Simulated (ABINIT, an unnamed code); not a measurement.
# A GW chain in ABINIT: BP (P6_3mc), part 2 of 3

Wanted: ground state, empty states, screening and self-energy for BP (P6_3mc).

ABINIT 10.8.3.22 (patched build); LDA and many-body steps on it, plane waves. Known limits of the many-body steps: not at the basis limit; coarse k mesh.

So far. Step 2 (Ground state): The gap is indirect, with the least direct gap 1.80 eV higher.

**3. Bands along the symmetry lines**

Level of this step: DFT, LDA, plane waves, norm-conserving pseudopotentials (ABINIT).

Levels along a band path, at the cheap level, show where the edges lie and whether the meshes to come will hold them.

run.abi

```
acell 3*1.0 Angstrom
rprim 
  3.188315636131 0.000000000018 0.000000000000
  -1.594157818081 2.761162336164 0.000000000000
  0.000000000000 0.000000000000 5.290073530000
ntypat 2
znucl 5 15
natom 4
typat 1 1 2 2
xred 
  0.666666666667 0.333333333333 0.500407340000
  0.333333333333 0.666666666667 0.000407340000
  0.666666666667 0.333333333333 0.874592660000
  0.333333333333 0.666666666667 0.374592660000
pp_dirpath "pseudos"
pseudos "B.upf, P.upf"
ecut 34
iscf -2
irdden 1
kptopt 0
nkpt 75
kpt 
  0.00000000 0.00000000 0.00000000
  0.06250000 0.00000000 0.00000000
  0.12500000 0.00000000 0.00000000
  0.18750000 0.00000000 0.00000000
  0.25000000 0.00000000 0.00000000
  0.31250000 0.00000000 0.00000000
  0.37500000 0.00000000 0.00000000
  0.43750000 0.00000000 0.00000000
  0.50000000 0.00000000 0.00000000
  0.47916667 0.04166667 0.00000000
  0.45833333 0.08333333 0.00000000
  0.43750000 0.12500000 0.00000000
  0.41666666 0.16666666 0.00000000
  0.39583333 0.20833333 0.00000000
  0.37500000 0.25000000 0.00000000
  0.35416666 0.29166666 0.00000000
  0.33333333 0.33333333 0.00000000
  0.29166666 0.29166666 0.00000000
  0.25000000 0.25000000 0.00000000
  0.20833333 0.20833333 0.00000000
  0.16666666 0.16666666 0.00000000
  0.12500000 0.12500000 0.00000000
  0.08333333 0.08333333 0.00000000
  0.04166667 0.04166667 0.00000000
  0.00000000 0.00000000 0.00000000
  0.00000000 0.00000000 0.06250000
  0.00000000 0.00000000 0.12500000
  0.00000000 0.00000000 0.18750000
  0.00000000 0.00000000 0.25000000
  0.00000000 0.00000000 0.31250000
  0.00000000 0.00000000 0.37500000
  0.00000000 0.00000000 0.43750000
  0.00000000 0.00000000 0.50000000
  0.06250000 0.00000000 0.50000000
  0.12500000 0.00000000 0.50000000
  0.18750000 0.00000000 0.50000000
  0.25000000 0.00000000 0.50000000
  0.31250000 0.00000000 0.50000000
  0.37500000 0.00000000 0.50000000
  0.43750000 0.00000000 0.50000000
  0.50000000 0.00000000 0.50000000
  0.47916667 0.04166667 0.50000000
  0.45833333 0.08333333 0.50000000
  0.43750000 0.12500000 0.50000000
  0.41666666 0.16666666 0.50000000
  0.39583333 0.20833333 0.50000000
  0.37500000 0.25000000 0.50000000
  0.35416666 0.29166666 0.50000000
  0.33333333 0.33333333 0.50000000
  0.29166666 0.29166666 0.50000000
  0.25000000 0.25000000 0.50000000
  0.20833333 0.20833333 0.50000000
  0.16666666 0.16666666 0.50000000
  0.12500000 0.12500000 0.50000000
  0.08333333 0.08333333 0.50000000
  0.04166667 0.04166667 0.50000000
  0.00000000 0.00000000 0.50000000
  0.50000000 0.00000000 0.50000000
  0.50000000 0.00000000 0.43750000
  0.50000000 0.00000000 0.37500000
  0.50000000 0.00000000 0.31250000
  0.50000000 0.00000000 0.25000000
  0.50000000 0.00000000 0.18750000
  0.50000000 0.00000000 0.12500000
  0.50000000 0.00000000 0.06250000
  0.50000000 -0.00000000 0.00000000
  0.33333333 0.33333333 0.50000000
  0.33333333 0.33333333 0.43750000
  0.33333333 0.33333333 0.37500000
  0.33333333 0.33333333 0.31250000
  0.33333333 0.33333333 0.25000000
  0.33333333 0.33333333 0.18750000
  0.33333333 0.33333333 0.12500000
  0.33333333 0.33333333 0.06250000
  0.33333333 0.33333333 0.00000000
istwfk *1
nband 15
nbdbuf 2
tolwfr 1e-08
nstep 40
prtwf 0
prtvol 0
indata_prefix "in"
outdata_prefix "out"
tmpdata_prefix "tmp"
```

On the command line:

```
> abinit run.abi > log
```

Numbers of over 12 decimals in the logs are rounded to 6 here.

The log of the run:

```text
.Version 10.8.3.22 of ABINIT. v10.8.2 released Aug 2026.

 Symmetries : space group P6_3 m c (#186); Bravais hP (primitive hexag.)
[... echo of the input left out ...]
== DATASET  1 ==================================================================
-   mpi_nproc: 1, omp_nthreads: -1 (-1 if OMP is not activated)

--- !DatasetInfo
iteration_state: {dtset: 1, }
dimensions: {natom: 4, nkpt: 75, mband: 15, nsppol: 1, nspinor: 1, nspden: 1, mpw: 3006, }
cutoff_energies: {ecut:  34.0, pawecutdg:  -1.0, }
electrons: {nelect:   1.60000000E+01, charge:   0.00000000E+00, occopt:   1.00000000E+00, tsmear:   1.00000000E-02, }

 Real(R)+Recip(G) space primitive vectors, cartesian coordinates (Bohr,Bohr^-1):
 R(1)=  6.0250434  0.0000000  0.0000000  G(1)=  0.1659739  0.0958251  0.0000000
 R(2)= -3.0125217  5.2178406  0.0000000  G(2)=  0.0000000  0.1916502  0.0000000
 R(3)=  0.0000000  0.0000000  9.9967902  G(3)=  0.0000000  0.0000000  0.1000321
 Unit cell volume ucvol=  3.1427625E+02 bohr^3
 Angles (23,13,12)=  9.00000000E+01  9.00000000E+01  1.20000000E+02 degrees

 getcut: wavevector=  0.0000  0.0000  0.0000  ngfft=  32  32  54
         ecut(hartree)=     34.000   => boxcut(ratio)=   2.02342

--- Pseudopotential description ------------------------------------------------
- B Generated using ONCVPSP code by D. R. Hamann
-  5.00000   3.00000  180309                  znucl, zion, pspdat
12 -1012 1 -1 1498                            pspcod,pspxc,lmax,lloc,mmax
     nproj     2     2     0
  pspatm : epsatm=    3.19369156
         --- l  ekb(1:nproj) -->
             0    8.437831    1.245441
             1   -3.670611   -0.766497
 pspatm: atomic psp has been read  and splines computed

- P Generated using ONCVPSP code by D. R. Hamann
- 15.00000   5.00000  180309                  znucl, zion, pspdat
12 -1012 2 -1 1298                            pspcod,pspxc,lmax,lloc,mmax
     nproj     2     2     2
  pspatm : epsatm=    7.03163270
         --- l  ekb(1:nproj) -->
             0    6.795192    1.078292
[...]
pspatm: atomic psp has been read  and splines computed

--------------------------------------------------------------------------------

================================================================================
 prteigrs : about to open file out_EIG
 Non-SCF case, kpt    1 (  0.00000  0.00000  0.00000), residuals and eigenvalues=
  7.18E-09  2.76E-09  7.13E-09  4.10E-09  7.85E-09  7.82E-09  3.89E-09  7.78E-09
  2.27E-09  5.06E-09  4.40E-09  7.10E-09  4.84E-09  6.50E-09  4.33E-06
 -2.9922E-01 -1.8008E-01 -6.4217E-02  2.0195E-01  2.0195E-01  2.6336E-01
  2.7940E-01  2.7940E-01  3.7971E-01  3.7971E-01  3.9606E-01  3.9734E-01
[...]
Non-SCF case, kpt    2 (  0.06250  0.00000  0.00000), residuals and eigenvalues=
  9.06E-09  9.87E-09  6.24E-09  4.34E-09  7.29E-09  2.73E-09  7.30E-09  3.22E-09
[...]
Non-SCF case, kpt   74 (  0.33333  0.33333  0.06250), residuals and eigenvalues=
[...]
Non-SCF case, kpt   75 (  0.33333  0.33333  0.00000), residuals and eigenvalues=
[...]
-1.3951E-01 -1.3951E-01  2.7906E-03  1.1175E-02  1.1175E-02  9.4802E-02
  9.4802E-02  1.0251E-01  3.1339E-01  5.4665E-01  5.4665E-01  5.5833E-01
[...]
--- !ResultsGS
iteration_state: {dtset: 1, }
comment   : Summary of ground state results
lattice_vectors:
- [  6.0250434,   0.0000000,   0.0000000, ]
- [ -3.0125217,   5.2178406,   0.0000000, ]
- [  0.0000000,   0.0000000,   9.9967902, ]
lattice_lengths: [   6.02504,    6.02504,    9.99679, ]
lattice_angles: [ 90.000,  90.000, 120.000, ] # degrees, (23, 13, 12)
lattice_volume:   3.1427625E+02
convergence: {deltae:  0.000E+00, res2:  0.000E+00, residm:  9.999E-09, diffor:  0.000E+00, }
etotal    :  -1.98888109E+01
entropy   :   0.00000000E+00
fermie    :   2.79400463E-01
cartesian_stress_tensor: null
pressure_GPa: null
xred      :
- [  6.6667E-01,   3.3333E-01,   5.0041E-01,  B]
- [  3.3333E-01,   6.6667E-01,   4.0734E-04,  B]
- [  6.6667E-01,   3.3333E-01,   8.7459E-01,  P]
- [  3.3333E-01,   6.6667E-01,   3.7459E-01,  P]
cartesian_forces: null
force_length_stats: {min: null, max: null, mean: null, }

 Integrated electronic density in atomic spheres:
 ------------------------------------------------
 Atom  Sphere_radius  Integrated_density
[...]
================================================================================

 ----iterations are completed or convergence reached----

 Mean square residual over all n,k,spin=   51.331E-10; max=  99.995E-10
 reduced coordinates (array xred) for    4 atoms
[...]
0.666666666667      0.333333333333      0.874592660000
       0.333333333333      0.666666666667      0.374592660000

 cartesian coordinates (angstrom) at end:
    1      1.594158     0.920387     2.647192
    2     -1.033e-11     1.840775     0.00215486
    3      1.594158     0.920387     4.626659
    4     -1.033e-11     1.840775     1.981623
 length scales=  1.889726125908  1.889726125908  1.889726125908 bohr
              =  1.000000000000  1.000000000000  1.000000000000 angstroms
 prteigrs : about to open file out_EIG
 Eigenvalues (hartree) for nkpt=  75  k points:
 kpt#   1, nband= 15, wtk=  1.00000, kpt=  0.0000  0.0000  0.0000 (reduced coord)
[...]
kpt#   2, nband= 15, wtk=  1.00000, kpt=  0.0625  0.0000  0.0000 (reduced coord)
[...]
kpt#   3, nband= 15, wtk=  1.00000, kpt=  0.1250  0.0000  0.0000 (reduced coord)
[...]
kpt#  74, nband= 15, wtk=  1.00000, kpt=  0.3333  0.3333  0.0625 (reduced coord)
  -0.13917   -0.13917    0.00341    0.00833    0.00833    0.09852    0.09852    0.10073
   0.31648    0.53232    0.53232    0.55800    0.57102    0.57102    0.61615
 kpt#  75, nband= 15, wtk=  1.00000, kpt=  0.3333  0.3333  0.0000 (reduced coord)
  -0.13951   -0.13951    0.00279    0.01117    0.01117    0.09480    0.09480    0.10251
   0.31339    0.54665    0.54665    0.55833    0.57058    0.57058    0.60290

== END DATASET(S) ==============================================================
================================================================================

 -outvars: echo values of variables after computation  --------
            nband          15
             nkpt          75
          spgroup         186
 [... the other variables as echoed above ...]

 Calculation completed.
```

Hardware: 1 MPI rank of Intel Xeon 6975P-C (Granite Rapids), shared host.

Numbers from this step:

| Quantity | Value |
| --- | --- |
| gap | 0.9249 eV |
| k of the valence top | 0, 0, 0 |
| k of the conduction bottom | 0.3333, 0.3333, 0 |
| least direct gap | 2.730 eV |

The gap is 0.925 eV, as in the run before at this level.

The electronic bands at the labelled points (eV, zero at the top of the highest filled band; v1 is the highest filled band, c1 the lowest empty one):

```
    point     v4     v3     v2     v1    c1    c2    c3    c4
        Γ  -2.11  -0.44   0.00   0.00  2.73  2.73  3.17  3.21
  halfway  -3.52  -3.48  -1.87  -1.25  1.88  3.98  4.36  5.23
        M  -6.41  -4.34  -4.25  -2.06  1.13  3.70  4.45  4.66
  halfway  -6.44  -5.60  -4.34  -3.50  1.91  3.56  6.00  6.71
        K  -7.30  -5.02  -5.02  -4.81  0.92  7.27  7.27  7.59
  halfway  -4.80  -3.82  -2.25  -2.10  3.06  3.73  4.53  5.26
        Γ  -2.11  -0.44   0.00   0.00  2.73  2.73  3.17  3.21
  halfway  -1.89  -1.89  -0.47  -0.47  3.18  3.18  3.35  3.73
        A  -1.28  -1.28  -1.28  -1.28  3.67  3.67  4.13  4.13
  halfway  -4.04  -4.04  -2.60  -2.60  2.58  2.58  5.24  5.24
        L  -3.44  -3.44  -3.32  -3.32  2.12  2.12  2.67  2.67
  halfway  -5.17  -5.17  -3.02  -3.02  2.82  2.82  4.35  4.35
        H  -6.50  -6.50  -2.85  -2.85  3.13  3.13  4.78  4.78
  halfway  -3.97  -3.97  -3.63  -3.63  3.77  3.77  4.96  4.96
        A  -1.28  -1.28  -1.28  -1.28  3.67  3.67  4.13  4.13
jump to L  -3.44  -3.44  -3.32  -3.32  2.12  2.12  2.67  2.67
  halfway  -5.13  -4.11  -3.36  -2.56  1.40  2.55  3.57  5.18
        M  -6.41  -4.34  -4.25  -2.06  1.13  3.70  4.45  4.66
jump to H  -6.50  -6.50  -2.85  -2.85  3.13  3.13  4.78  4.78
  halfway  -7.26  -5.45  -3.90  -3.90  2.12  4.71  4.71  7.23
        K  -7.30  -5.02  -5.02  -4.81  0.92  7.27  7.27  7.59
```

**4. Empty states on the mesh, 3×3×2 mesh, 123 bands**

The sums over transitions need many empty states on a uniform mesh; this step solves for them.

run.abi

```
acell 3*1.0 Angstrom
rprim 
  3.188315636131 0.000000000018 0.000000000000
  -1.594157818081 2.761162336164 0.000000000000
  0.000000000000 0.000000000000 5.290073530000
ntypat 2
znucl 5 15
natom 4
typat 1 1 2 2
xred 
  0.666666666667 0.333333333333 0.500407340000
  0.333333333333 0.666666666667 0.000407340000
  0.666666666667 0.333333333333 0.874592660000
  0.333333333333 0.666666666667 0.374592660000
pp_dirpath "pseudos"
pseudos "B.upf, P.upf"
ecut 34
ngkpt 3 3 2
nshiftk 1
shiftk 0 0 0
kptopt 1
chksymbreak 0
iscf -2
irdden 1
istwfk *1
nband 123
nbdbuf 10
tolwfr 1e-09
nstep 60
prtvol 0
indata_prefix "in"
outdata_prefix "out"
tmpdata_prefix "tmp"
```

On the command line:

```
> abinit run.abi > log
```

The log of the run:

```text
.Version 10.8.3.22 of ABINIT. v10.8.2 released Aug 2026.

 Symmetries : space group P6_3 m c (#186); Bravais hP (primitive hexag.)
[... echo of the input left out ...]
== DATASET  1 ==================================================================
-   mpi_nproc: 1, omp_nthreads: -1 (-1 if OMP is not activated)

--- !DatasetInfo
iteration_state: {dtset: 1, }
dimensions: {natom: 4, nkpt: 6, mband: 123, nsppol: 1, nspinor: 1, nspden: 1, mpw: 2994, }
cutoff_energies: {ecut:  34.0, pawecutdg:  -1.0, }
electrons: {nelect:   1.60000000E+01, charge:   0.00000000E+00, occopt:   1.00000000E+00, tsmear:   1.00000000E-02, }

 Real(R)+Recip(G) space primitive vectors, cartesian coordinates (Bohr,Bohr^-1):
 R(1)=  6.0250434  0.0000000  0.0000000  G(1)=  0.1659739  0.0958251  0.0000000
 R(2)= -3.0125217  5.2178406  0.0000000  G(2)=  0.0000000  0.1916502  0.0000000
 R(3)=  0.0000000  0.0000000  9.9967902  G(3)=  0.0000000  0.0000000  0.1000321
 Unit cell volume ucvol=  3.1427625E+02 bohr^3
 Angles (23,13,12)=  9.00000000E+01  9.00000000E+01  1.20000000E+02 degrees

 getcut: wavevector=  0.0000  0.0000  0.0000  ngfft=  32  32  54
         ecut(hartree)=     34.000   => boxcut(ratio)=   2.02342

--- Pseudopotential description ------------------------------------------------
- B Generated using ONCVPSP code by D. R. Hamann
-  5.00000   3.00000  180309                  znucl, zion, pspdat
12 -1012 1 -1 1498                            pspcod,pspxc,lmax,lloc,mmax
     nproj     2     2     0
  pspatm : epsatm=    3.19369156
         --- l  ekb(1:nproj) -->
             0    8.437831    1.245441
             1   -3.670611   -0.766497
 pspatm: atomic psp has been read  and splines computed

- P Generated using ONCVPSP code by D. R. Hamann
- 15.00000   5.00000  180309                  znucl, zion, pspdat
12 -1012 2 -1 1298                            pspcod,pspxc,lmax,lloc,mmax
     nproj     2     2     2
  pspatm : epsatm=    7.03163270
         --- l  ekb(1:nproj) -->
             0    6.795192    1.078292
[...]
pspatm: atomic psp has been read  and splines computed

--------------------------------------------------------------------------------

================================================================================
 prteigrs : about to open file out_EIG
 Non-SCF case, kpt    1 (  0.00000  0.00000  0.00000), residuals and eigenvalues=
  4.59E-11  6.46E-10  1.20E-10  2.21E-10  7.33E-10  9.24E-10  6.30E-11  3.48E-10
  7.57E-11  5.84E-10  7.30E-10  8.35E-10  4.67E-10  6.92E-10  4.18E-11  4.60E-11
  7.80E-11  4.84E-10  1.15E-10  4.06E-11  4.43E-11  1.32E-10  6.70E-11  1.21E-10
[...]
-2.9922E-01 -1.8008E-01 -6.4217E-02  2.0195E-01  2.0195E-01  2.6336E-01
  2.7940E-01  2.7940E-01  3.7971E-01  3.7971E-01  3.9606E-01  3.9734E-01
  4.9041E-01  4.9041E-01  5.6427E-01  6.2011E-01  6.2011E-01  6.5184E-01
[...]
3.3233E+00  3.3537E+00  3.3537E+00  3.4067E+00  3.4067E+00  3.4294E+00
  3.4355E+00  3.4457E+00  3.4805E+00  3.4805E+00  3.5626E+00  3.5705E+00
[...]
prteigrs : prtvol=0 or 1, do not print more k-points.

--- !ResultsGS
iteration_state: {dtset: 1, }
comment   : Summary of ground state results
lattice_vectors:
- [  6.0250434,   0.0000000,   0.0000000, ]
- [ -3.0125217,   5.2178406,   0.0000000, ]
- [  0.0000000,   0.0000000,   9.9967902, ]
lattice_lengths: [   6.02504,    6.02504,    9.99679, ]
lattice_angles: [ 90.000,  90.000, 120.000, ] # degrees, (23, 13, 12)
lattice_volume:   3.1427625E+02
convergence: {deltae:  0.000E+00, res2:  0.000E+00, residm:  9.989E-10, diffor:  0.000E+00, }
etotal    :  -1.98888109E+01
entropy   :   0.00000000E+00
fermie    :   2.79400463E-01
cartesian_stress_tensor: null
pressure_GPa: null
xred      :
- [  6.6667E-01,   3.3333E-01,   5.0041E-01,  B]
- [  3.3333E-01,   6.6667E-01,   4.0734E-04,  B]
- [  6.6667E-01,   3.3333E-01,   8.7459E-01,  P]
- [  3.3333E-01,   6.6667E-01,   3.7459E-01,  P]
cartesian_forces: null
force_length_stats: {min: null, max: null, mean: null, }

 Integrated electronic density in atomic spheres:
 ------------------------------------------------
 Atom  Sphere_radius  Integrated_density
[...]
================================================================================

 ----iterations are completed or convergence reached----

 Mean square residual over all n,k,spin=   35.473E-11; max=  99.889E-11
 reduced coordinates (array xred) for    4 atoms
[...]
0.333333333333      0.666666666667      0.374592660000

 cartesian coordinates (angstrom) at end:
    1      1.594158     0.920387     2.647192
    2     -1.033e-11     1.840775     0.00215486
    3      1.594158     0.920387     4.626659
    4     -1.033e-11     1.840775     1.981623
 length scales=  1.889726125908  1.889726125908  1.889726125908 bohr
              =  1.000000000000  1.000000000000  1.000000000000 angstroms
 prteigrs : about to open file out_EIG
 Eigenvalues (hartree) for nkpt=   6  k points:
 kpt#   1, nband=123, wtk=  0.05556, kpt=  0.0000  0.0000  0.0000 (reduced coord)
[...]
3.23620    3.23620    3.24176    3.32329    3.32329    3.35372    3.35372    3.40668
   3.40668    3.42936    3.43548    3.44565    3.48049    3.48049    3.56261    3.57051
   3.57104    3.59598    3.60025
 prteigrs : prtvol=0 or 1, do not print more k-points.

== END DATASET(S) ==============================================================
================================================================================

 -outvars: echo values of variables after computation  --------
            nband         123
             nkpt           6
          spgroup         186
 [... the other variables as echoed above ...]

 Calculation completed.
```

Hardware: 1 MPI rank.

Numbers from this step:

| Property | Result |
| --- | --- |
| gap | 0.9249 eV |
| k of the valence top | 0, 0, 0 |
| k of the conduction bottom | 0.3333, 0.3333, 0 |
| least direct gap | 2.730 eV |
| k points computed | 6 |
| lowest point of the top converged band, above the valence top | 79.1215 eV |

On this mesh the gap is 0.925 eV.

(Part 2 of 3 ends here.)

[Paths, hosts, dates, memory and timing lines, banners, echoed tables and standing remarks are left out of the program output.]

[Logs are printed without paths, hosts, clocks, repeated set-up lines and the standing remarks that a program may print on its own settings, such as how far it seeks lower states.]

[Runs of the session that timed out or met a known fault of the program may be left out.]

[Hosts, paths, dates, database ids (printed as entryN), source tags and the programs' standing remarks are cut or masked in the printed files.]

[G0W0 gaps are taken among the corrected bands and points alone; a level outside them can change the order at an edge.]

[Where the unnamed code stands beside ABINIT at settings called matched, ABINIT's density can come from a denser mesh and the files from another edition; pairs whose starting gaps differed by over 0.03 eV were left out, so agreement reads better than it is.]
